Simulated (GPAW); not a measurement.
Two runs on CaCd2P2 (P-3m1).

It takes space group P-3m1 (No. 164, trigonal). Conventional cell: a = 4.277 Å, b = 4.277 Å, c = 7.031 Å, α = 90.00°, β = 90.00°, γ = 120.00°. Nearest to Ca lie 6 P at 2.99 Å. Cd has 4 P at 2.62 to 2.79 Å nearest. Nearest to P lie 4 Cd at 2.62 to 2.79 Å and 3 Ca at 2.99 Å. Farther neighbours are not listed.

```xyz
5
Lattice="4.2770 0.0000 0.0000 -2.1385 3.7040 0.0000 0.0000 0.0000 7.0310" Properties=species:S:1:pos:R:3 pbc="T T T"
Ca    0.0000    0.0000    0.0000
Cd    0.0000    2.4693    4.4780
Cd    2.1385    1.2347    2.5530
P     0.0000    2.4693    1.6910
P     2.1385    1.2347    5.3400
```

The cell and positions come from the Crystallography Open Database and are kept as given unless a step says otherwise.

The first (GPAW, G0W0 on LDA, PAW, 3×3×2 mesh, 174 bands, screening to 78 eV, Godby-Needs plasmon pole) moved the gap on the mesh from 0.68 eV to 1.28 eV.

What gap does the second give (GPAW, one-shot PBE0 on LDA, PAW, 3×3×2 mesh, static)?

2.34 eV, that is +1.06 eV from the first. A hybrid holds a fixed share of exchange, and no screening is computed.

The 3×3×2 mesh is coarse for this cell, which bears on the long-range parts of exchange and screening.

Measured cost of this study's runs, whether or not they are used above (GPAW, CaCd2P2, 5 atoms, cutoff 450 eV), all on 4 MPI ranks of Arm Neoverse V1, shared host:

| run | level | k-mesh | bands | screening cutoff | frequencies | wall time |
| --- | --- | --- | --- | --- | --- | --- |
| SCF | LDA | 6×6×4 | – | – | – | 34 s |
| states at fixed density | LDA | 3×3×2 | 384 | – | – | 46 s |
| G0W0 | LDA | 3×3×2 | 174 | 78 eV | plasmon pole | 28 s |
| hybrid levels | PBE0 on LDA | 3×3×2 | – | – | – | 3.3 s |

Each time is that of one step. Some steps read the files of earlier runs, which need not all be listed here.

[Paths, hosts, dates, memory and timing lines, banners, echoed tables and standing remarks are left out of the program output.]

[Logs are printed without paths, hosts, clocks, repeated set-up lines and the standing remarks that a program may print on its own settings, such as how far it seeks lower states.]

[Runs of the session that timed out or met a known fault of the program may be left out.]

[Hosts, paths, dates, database ids (printed as entryN), source tags and the programs' standing remarks are cut or masked in the printed files.]
